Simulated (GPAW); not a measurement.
**Cost against accuracy in the optics of KCdCO3F**

Settings are changed, step by step, from a base run on KCdCO3F.

Method: DFT, PBE, plane-wave PAW (GPAW data sets), scalar-relativistic, RPA, optical limit, in GPAW 26.7.0.

### 1. The starting structure

It takes space group P-6m2 (No. 187, hexagonal). The conventional cell has a = 5.132 Å, b = 5.132 Å, c = 4.432 Å, α = 90.00°, β = 90.00°, γ = 120.00°. Nearest to Cd lie 2 F at 2.22 Å and 6 O at 2.58 Å. Nearest to K lie 6 O at 2.80 Å and 3 F at 2.96 Å. Nearest to F lie 2 Cd at 2.22 Å and 3 K at 2.96 Å. Nearest to O lie 1 C at 1.25 Å and 2 Cd at 2.58 Å and 2 K at 2.80 Å. Nearest to C lie 3 O at 1.25 Å. Farther neighbours and most contacts between anions are not listed.

### 2. Ground state

First the ground state: is it a metal or has it a gap?

This step: DFT, PBE, plane-wave PAW (GPAW data sets), scalar-relativistic, ground state (GPAW 26.7.0).

File gs.py:

```python
from ase import Atoms
from ase.dft.bandgap import bandgap
from gpaw import GPAW, PW, FermiDirac

atoms = Atoms(['Cd', 'K', 'F', 'O', 'O', 'O', 'C'],
              cell=[[5.132400000010, 0.000000000000, 0.000000000000],
                    [-2.566200000005, 4.444788782392, 0.000000000000],
                    [0.000000000000, 0.000000000000, 4.432400000000]],
              scaled_positions=[[0.666666666667, 0.333333333333, 0.500000000000],
                                [0.000000000000, 0.000000000000, 0.000000000000],
                                [0.666666666667, 0.333333333333, 0.000000000000],
                                [0.615000000000, 0.807500000000, 0.500000000000],
                                [0.192500000000, 0.807500000000, 0.500000000000],
                                [0.192500000000, 0.385000000000, 0.500000000000],
                                [0.333333333333, 0.666666666667, 0.500000000000]],
              pbc=[True, True, True])
atoms.calc = GPAW(mode=PW(450), xc='PBE', kpts={'size': (6, 6, 5), 'gamma': True},
                  occupations=FermiDirac(0.05), maxiter=150, txt='gs.txt')
print('energy (eV)', atoms.get_potential_energy())
print('Fermi level (eV)', atoms.calc.get_fermi_level())
print('valence electrons', atoms.calc.get_number_of_electrons())
print('gap (eV)', bandgap(atoms.calc, output=None)[0])
print('direct gap (eV)', bandgap(atoms.calc, direct=True, output=None)[0])
atoms.calc.write('gs.gpw')
```

Started as:

```sh
$ OMP_NUM_THREADS=1 python gs.py
```

Numbers of over 12 decimals in the logs are rounded to 6 here.

The program printed:

```text
__  _  _
 | _ |_)|_||  |
 |__||  | ||/\| - 26.7.0

Versions:
  Python: 3.12.14
  ASE:    3.29.0
  Numpy:  2.5.5
  Scipy:  1.18.1
  Libxc:  7.0.0

Input parameters:
  mode=PW(ecut=450.000000),
  kpts=MonkhorstPack(size=(6, 6, 5), gamma=True),
  maxiter=150,
  occupations=Occupations(name='fermi-dirac', width=0.05, fixmagmom=False),
  xc=XC(name='PBE')

Diagonalizing LCAO Hamiltonian
Converting LCAO to pw mode

[...]
|         32 |        13.232 |     0.000 |
|         33 |        13.520 |     0.000 |

Gap: 1.652 eV
Transition (v -> c):
  (s=0, k=1, n=24, [0.00, 0.00, 0.20]) -> (s=0, k=0, n=25, [0.00, 0.00, 0.00])
Direct/indirect transitions are different
Direct gap: 1.676 eV
Transition at: (s=0, k=0, n=24, [0.00, 0.00, 0.00])

--- standard output ---
energy (eV) -37.615361
Fermi level (eV) 3.452432
valence electrons 50.0
gap (eV) 1.651747
direct gap (eV) 1.675994
[key lines of the parts left out:]
Converged in 9 steps
Free energy:     -37.615361
dipole moment: (-9.824272, -15.916585, -29.428407)  # |e|*Ang
```

The job ended after 30 s (1 thread of Arm Neoverse V2, shared host; peak memory 0.2 GiB).

Read-outs, printed or worked out from the files:

- energy: -37.62 eV
- Fermi energy: 3.452 eV
- gap on the k-mesh: 1.652 eV
- direct gap on the mesh: 1.676 eV
- electrons: 50

There is a gap, 1.65 eV on this mesh (points off the mesh can give less), so no carriers' term is needed.

### 3. Bands for the response

At the fixed density, many empty bands are solved on the mesh of the response, since the spectrum sums over them.

This step: DFT, PBE, plane-wave PAW (GPAW data sets), scalar-relativistic, bands at fixed density (GPAW 26.7.0).

File nscf.py:

```python
from ase.dft.bandgap import bandgap
from gpaw import GPAW, FermiDirac

calc = GPAW('gs.gpw').fixed_density(kpts={'size': (6, 6, 6), 'gamma': True}, nbands=65, convergence={'bands': 59},
                                    occupations=FermiDirac(0.001), txt='nscf.txt')
print('gap (eV)', bandgap(calc, output=None)[0])
print('direct gap (eV)', bandgap(calc, direct=True, output=None)[0])
print('top band over the Fermi level (eV)', min(calc.get_eigenvalues(kpt=k)[58] for k in range(len(calc.get_ibz_k_points()))) - calc.get_fermi_level())
calc.write('full.gpw', mode='all')
```

Started as:

```sh
$ OMP_NUM_THREADS=1 python nscf.py
```

The program printed:

```text
Diagonalizing LCAO Hamiltonian
Converting LCAO to pw mode
convergence criteria:
- Maximum integral of absolute [eigenst]ate change: 4e-08 eV^2 / valence electron
maximum number of iterations: 150

SCF iterations
|iter     |      energy | eigst |  dens |
|iter:   1||             | +3.12 |       |
|iter:   2||             | +1.99 |       |
|iter:   3||             | +0.80 |       |
[...]
|iter:  13||             | -6.68 |       |
|iter:  14||             | -7.18 |       |
|iter:  15||             | -7.55c|       |
SCF steps: 15
  __  _  _
 | _ |_)|_||  |
 |__||  | ||/\| - 26.7.0

Versions:
  Python: 3.12.14
  ASE:    3.29.0
  Numpy:  2.5.5
  Scipy:  1.18.1
  Libxc:  7.0.0

Input parameters:
  mode=PW(ecut=450.000000),
  convergence={'bands': 59},
  gpts=array([27, 27, 24]),
  kpts=MonkhorstPack(size=(6, 6, 6), gamma=True),
  maxiter=150,
  nbands=65,
  occupations=Occupations(name='fermi-dirac', width=0.001, fixmagmom=False),
  parallel={},
  xc=XC(name='PBE')

--- standard output ---
gap (eV) 1.639162
direct gap (eV) 1.675994
top band over the Fermi level (eV) 23.501020
```

Elapsed: 1.7 min, on 1 thread; peak memory 0.27 GiB.

This step gave:

| Quantity | Value |
| --- | --- |
| gap on the k-mesh | 1.639 eV |

### 4. Dielectric function, RPA

Local fields let the induced charge screen the field inside the cell, which as a rule lowers ε, most along directions where the density is uneven.

This step: DFT, PBE, plane-wave PAW (GPAW data sets), scalar-relativistic, RPA, optical limit (GPAW 26.7.0).

File df.py:

```python
from gpaw.response.df import DielectricFunction

df = DielectricFunction('full.gpw', frequencies={'type': 'nonlinear', 'domega0': 0.03, 'omega2': 8},
                        ecut=80,
                        eta=0.15,
                        nbands=59,
                        txt='df.txt')
for direction in ['x', 'z']:
    df.get_dielectric_function(xc='RPA', direction=direction, filename=f'df_{direction}.csv')
```

Started as:

```sh
$ OMP_NUM_THREADS=1 python df.py
```

The program printed:

```text
Using integrator: PointIntegrator
NonLinearFrequencyDescriptor(from 0.000 to 54.352 eV, 476 points)
Nonperiodic BCs:  [False False False]
Using integrator: PointIntegrator
NonLinearFrequencyDescriptor(from 0.000 to 54.352 eV, 476 points)
Nonperiodic BCs:  [False False False]

Calculating chi0 body with:
    Ground state adapter containing:
    Number of spins: 1
    Number of kpoints: 216
    Number of irreducible kpoints: 28
    Number of completely occupied states: 25
    Number of partially occupied states: 25

    Linear response parametrization:
    q_c: [0.0, 0.0, 0.0]
[...]
Calculating chi0 optical extensions with:
    Ground state adapter containing:
    Number of spins: 1
    Number of kpoints: 216
    Number of irreducible kpoints: 28
    Number of completely occupied states: 25
    Number of partially occupied states: 25

    Linear response parametrization:
    Number of frequency points: 476
    Planewave cutoff: 80.0
    Number of bands: 59
    Number of planewaves: 163
    Broadening (eta): 0.15
Integrating chi0 head and wings.

Symmetries of q_c:
    Direct symmetries (Uq -> q): 12
    Indirect symmetries (TUq -> q): 12
In total 24 allowed symmetries.

28 groups of equivalent kpoints. 87.037037% reduction.

Integral kind: spectral function wings
```

The job ended after 26 s (1 thread; peak memory 0.94 GiB).

This step gave:

| Item | Value |
| --- | --- |
| electronic dielectric constant ε∞, mean over x, y and z (by symmetry where fewer were run) | 2.576 |

The Im ε has structure finer than the step of the table below, so its rows give means over 0.5 eV, whole bins alone (the curve runs from 0 to 19.9 eV). Peaks (eV: height): E ∥ x 6.02: 2.34, 8.89: 2.97, 16.23: 1.60; E ∥ z 6.55: 2.33, 8.39: 1.50, 10.52: 1.27, 11.79: 1.72, 14.77: 1.78, 16.54: 1.40.

Sum at mesh points, not converged in k; values under the direct gap are tails of Lorentzian lines. The Im ε by photon energy; means over each step:

| photon energy (eV) | E ∥ x | E ∥ z |
| --- | --- | --- |
| 0.5 | 0.00487 | 0.00211 |
| 1.0 | 0.0104 | 0.00436 |
| 1.5 | 0.0179 | 0.00694 |
| 2.0 | 0.0368 | 0.0101 |
| 2.5 | 0.0627 | 0.0145 |
| 3.0 | 0.102 | 0.0225 |
| 3.5 | 0.324 | 0.0435 |
| 4.0 | 0.751 | 0.0845 |
| 4.5 | 1.14 | 0.234 |
| 5.0 | 1.17 | 0.297 |
| 5.5 | 1.63 | 0.712 |
| 6.0 | 2.01 | 1.13 |
| 6.5 | 1.48 | 1.78 |
| 7.0 | 1.23 | 0.853 |
| 7.5 | 0.985 | 1.000 |
| 8.0 | 1.37 | 1.13 |
| 8.5 | 2.34 | 1.15 |
| 9.0 | 2.82 | 0.610 |
| 9.5 | 2.13 | 0.838 |
| 10.0 | 1.61 | 1.01 |
| 10.5 | 1.56 | 1.20 |
| 11.0 | 1.17 | 0.998 |
| 11.5 | 1.02 | 1.45 |
| 12.0 | 0.937 | 1.64 |
| 12.5 | 0.832 | 1.36 |
| 13.0 | 0.919 | 1.17 |
| 13.5 | 0.996 | 0.946 |
| 14.0 | 1.04 | 0.945 |
| 14.5 | 1.11 | 1.36 |
| 15.0 | 1.05 | 1.44 |
| 15.5 | 1.17 | 1.07 |
| 16.0 | 1.50 | 1.17 |
| 16.5 | 1.52 | 1.33 |
| 17.0 | 1.25 | 1.08 |
| 17.5 | 1.15 | 1.03 |
| 18.0 | 1.09 | 0.855 |
| 18.5 | 1.15 | 0.808 |
| 19.0 | 0.995 | 0.768 |
| 19.5 | 0.945 | 0.835 |

### 5. Fewer bands

Transitions reach only as high as the empty bands summed, and the bands left out also lower the static response.

Changes to df.py since step 4:

```diff
@@ -5,5 +5,5 @@
                         eta=0.15,
-                        nbands=59,
+                        nbands=36,
                         txt='df.txt')
-for direction in ['x', 'z']:
+for direction in ['x']:
     df.get_dielectric_function(xc='RPA', direction=direction, filename=f'df_{direction}.csv')
```

Started as:

```sh
$ OMP_NUM_THREADS=1 python df.py
```

The program printed:

```text
Using integrator: PointIntegrator
NonLinearFrequencyDescriptor(from 0.000 to 40.239 eV, 436 points)
Nonperiodic BCs:  [False False False]
Using integrator: PointIntegrator
NonLinearFrequencyDescriptor(from 0.000 to 40.239 eV, 436 points)
Nonperiodic BCs:  [False False False]

Calculating chi0 body with:
    Ground state adapter containing:
    Number of spins: 1
    Number of kpoints: 216
    Number of irreducible kpoints: 28
    Number of completely occupied states: 25
    Number of partially occupied states: 25

    Linear response parametrization:
    q_c: [0.0, 0.0, 0.0]
[...]
Calculating chi0 optical extensions with:
    Ground state adapter containing:
    Number of spins: 1
    Number of kpoints: 216
    Number of irreducible kpoints: 28
    Number of completely occupied states: 25
    Number of partially occupied states: 25

    Linear response parametrization:
    Number of frequency points: 436
    Planewave cutoff: 80.0
    Number of bands: 36
    Number of planewaves: 163
    Broadening (eta): 0.15
Integrating chi0 head and wings.

Symmetries of q_c:
    Direct symmetries (Uq -> q): 12
    Indirect symmetries (TUq -> q): 12
In total 24 allowed symmetries.

28 groups of equivalent kpoints. 87.037037% reduction.

Integral kind: spectral function wings
```

Wall time 14 s (1 thread); peak memory 0.9 GiB.

Read-outs, printed or worked out from the files:

- electronic dielectric constant ε∞ along x: 2.437

The runs together. Table of Im ε by photon energy; read off at these points:

| photon energy (eV) | base run | fewer bands |
| --- | --- | --- |
| 0.0 | 0 | 0 |
| 1.0 | 0.0103 | 0.00998 |
| 2.0 | 0.0346 | 0.0334 |
| 3.0 | 0.0915 | 0.0881 |
| 4.0 | 0.853 | 0.820 |
| 4.5 | 1.28 | 1.23 |
| 5.0 | 1.06 | 1.02 |
| 6.0 | 2.28 | 2.24 |
| 6.8 | 1.58 | 1.60 |
| 7.0 | 1.20 | 1.23 |
| 8.0 | 1.34 | - |
| 9.0 | 2.91 | - |
| 10.0 | 1.55 | - |
| 11.0 | 1.17 | - |
| 12.0 | 0.957 | - |
| 13.0 | 0.937 | - |
| 14.0 | 1.05 | - |
| 15.0 | 1.05 | - |
| 16.0 | 1.52 | - |
| 16.2 | 1.60 | - |
| 17.0 | 1.27 | - |
| 18.0 | 1.08 | - |
| 19.0 | 0.977 | - |

ε∞ along x goes from 2.75 to 2.44, at about the same cost with the bands' step included (this step alone took 14 s, against 26 s). The two runs hold different numbers of directions, so their times don't compare closely.

### 6. Local-field cutoff, 130 eV

Local fields come from the short-wavelength part of the response; the cutoff sets how many plane waves describe it.

File df.py:

```python
from gpaw.response.df import DielectricFunction

df = DielectricFunction('full.gpw', frequencies={'type': 'nonlinear', 'domega0': 0.03, 'omega2': 8},
                        ecut=130,
                        eta=0.15,
                        nbands=59,
                        txt='df.txt')
for direction in ['z']:
    df.get_dielectric_function(xc='RPA', direction=direction, filename=f'df_{direction}.csv')
```

Started as:

```sh
$ OMP_NUM_THREADS=1 python df.py
```

The program printed:

```text
Using integrator: PointIntegrator
NonLinearFrequencyDescriptor(from 0.000 to 54.352 eV, 476 points)
Nonperiodic BCs:  [False False False]
Using integrator: PointIntegrator
NonLinearFrequencyDescriptor(from 0.000 to 54.352 eV, 476 points)
Nonperiodic BCs:  [False False False]

Calculating chi0 body with:
    Ground state adapter containing:
    Number of spins: 1
    Number of kpoints: 216
    Number of irreducible kpoints: 28
    Number of completely occupied states: 25
    Number of partially occupied states: 25

    Linear response parametrization:
    q_c: [0.0, 0.0, 0.0]
[...]
Calculating chi0 optical extensions with:
    Ground state adapter containing:
    Number of spins: 1
    Number of kpoints: 216
    Number of irreducible kpoints: 28
    Number of completely occupied states: 25
    Number of partially occupied states: 25

    Linear response parametrization:
    Number of frequency points: 476
    Planewave cutoff: 130.0
    Number of bands: 59
    Number of planewaves: 357
    Broadening (eta): 0.15
Integrating chi0 head and wings.

Symmetries of q_c:
    Direct symmetries (Uq -> q): 12
    Indirect symmetries (TUq -> q): 12
In total 24 allowed symmetries.

28 groups of equivalent kpoints. 87.037037% reduction.

Integral kind: spectral function wings
```

Elapsed: 52 s, on 1 thread; peak memory 3.1 GiB.

This step gave:

* electronic dielectric constant ε∞ along z: 2.222

The Im ε has structure finer than the step of the table below, so its rows give means over 1 eV, whole bins alone (the curve runs from 0 to 19.9 eV). Peaks (eV: height): base run 6.5: 2.33, 8.4: 1.50, 10.5: 1.27, 11.8: 1.72, 14.8: 1.78, 16.5: 1.40; local-field cutoff, 130 eV 6.5: 2.31, 8.4: 1.52, 10.5: 1.28, 11.9: 1.72, 14.9: 1.72, 16.5: 1.42.

The runs together. The Im ε by photon energy; means over each step:

| photon energy (eV) | base run | local-field cutoff, 130 eV |
| --- | --- | --- |
| 1 | 0.00440 | 0.00435 |
| 2 | 0.0103 | 0.0102 |
| 3 | 0.0239 | 0.0236 |
| 4 | 0.0938 | 0.0925 |
| 5 | 0.374 | 0.367 |
| 6 | 1.20 | 1.17 |
| 7 | 1.14 | 1.13 |
| 8 | 1.17 | 1.17 |
| 9 | 0.732 | 0.750 |
| 10 | 1.03 | 1.01 |
| 11 | 1.12 | 1.12 |
| 12 | 1.61 | 1.61 |
| 13 | 1.14 | 1.16 |
| 14 | 0.977 | 0.955 |
| 15 | 1.37 | 1.34 |
| 16 | 1.19 | 1.19 |
| 17 | 1.14 | 1.15 |
| 18 | 0.879 | 0.882 |
| 19 | 0.794 | 0.802 |

ε∞ along z goes from 2.23 to 2.22, at about the same cost with the bands' step included (this step alone took 52 s, against 26 s). The two runs hold different numbers of directions, so their times don't compare closely.

### 7. ALDA kernel

The adiabatic LDA kernel adds short-range exchange and correlation to the response; in crystals it binds no excitons.

This step: DFT, PBE, plane-wave PAW (GPAW data sets), scalar-relativistic, linear-response TDDFT with the ALDA kernel, optical limit (GPAW 26.7.0).

File df.py:

```python
from gpaw.response.df import DielectricFunction

df = DielectricFunction('full.gpw', frequencies={'type': 'nonlinear', 'domega0': 0.03, 'omega2': 8},
                        ecut=80,
                        eta=0.15,
                        nbands=59,
                        txt='df.txt')
for direction in ['x']:
    df.get_dielectric_function(xc='ALDA', direction=direction, filename=f'df_{direction}.csv')
```

Started as:

```sh
$ OMP_NUM_THREADS=1 python df.py
```

The program printed:

```text
Using integrator: PointIntegrator
NonLinearFrequencyDescriptor(from 0.000 to 54.352 eV, 476 points)
Nonperiodic BCs:  [False False False]
Using integrator: PointIntegrator
NonLinearFrequencyDescriptor(from 0.000 to 54.352 eV, 476 points)
Nonperiodic BCs:  [False False False]

Calculating chi0 body with:
    Ground state adapter containing:
    Number of spins: 1
    Number of kpoints: 216
    Number of irreducible kpoints: 28
    Number of completely occupied states: 25
    Number of partially occupied states: 25

    Linear response parametrization:
    q_c: [0.0, 0.0, 0.0]
[...]
Calculating chi0 optical extensions with:
    Ground state adapter containing:
    Number of spins: 1
    Number of kpoints: 216
    Number of irreducible kpoints: 28
    Number of completely occupied states: 25
    Number of partially occupied states: 25

    Linear response parametrization:
    Number of frequency points: 476
    Planewave cutoff: 80.0
    Number of bands: 59
    Number of planewaves: 163
    Broadening (eta): 0.15
Integrating chi0 head and wings.

Symmetries of q_c:
    Direct symmetries (Uq -> q): 12
    Indirect symmetries (TUq -> q): 12
In total 24 allowed symmetries.

28 groups of equivalent kpoints. 87.037037% reduction.

Integral kind: spectral function wings
```

The job ended after 33 s (1 thread; peak memory 1.9 GiB).

Read-outs, printed or worked out from the files:

```
electronic dielectric constant ε∞ along x : 2.817
```

The Im ε has structure finer than the step of the table below, so its rows give means over 1 eV, whole bins alone (the curve runs from 0 to 19.9 eV). Peaks (eV: height): base run 6.0: 2.34, 8.9: 2.97, 16.2: 1.60; ALDA kernel 6.0: 2.43, 6.8: 1.61, 8.7: 2.91, 16.2: 1.67.

The runs together. Im ε against photon energy; means over each step:

| photon energy (eV) | base run | ALDA kernel |
| --- | --- | --- |
| 1 | 0.0106 | 0.0112 |
| 2 | 0.0379 | 0.0396 |
| 3 | 0.129 | 0.136 |
| 4 | 0.748 | 0.804 |
| 5 | 1.27 | 1.37 |
| 6 | 1.83 | 1.89 |
| 7 | 1.20 | 1.23 |
| 8 | 1.46 | 1.74 |
| 9 | 2.63 | 2.59 |
| 10 | 1.70 | 1.57 |
| 11 | 1.20 | 1.14 |
| 12 | 0.934 | 0.953 |
| 13 | 0.916 | 0.997 |
| 14 | 1.06 | 1.11 |
| 15 | 1.08 | 1.15 |
| 16 | 1.45 | 1.54 |
| 17 | 1.27 | 1.31 |
| 18 | 1.12 | 1.21 |
| 19 | 1.02 | 1.09 |

ε∞ along x goes from 2.75 to 2.82, at about the same cost with the bands' step included (this step alone took 33 s, against 26 s). The two runs hold different numbers of directions, so their times don't compare closely.

[end of part 1 of 2]

[Machine, clock and banner lines and Python warnings are left out of the logs.]

[Logs are printed without paths, hosts, clocks, repeated set-up lines and the standing remarks that a program may print on its own settings, such as how far it seeks lower states.]

[Hosts, paths, dates, database ids (printed as entryN), source tags and the programs' standing remarks are cut or masked in the printed files.]
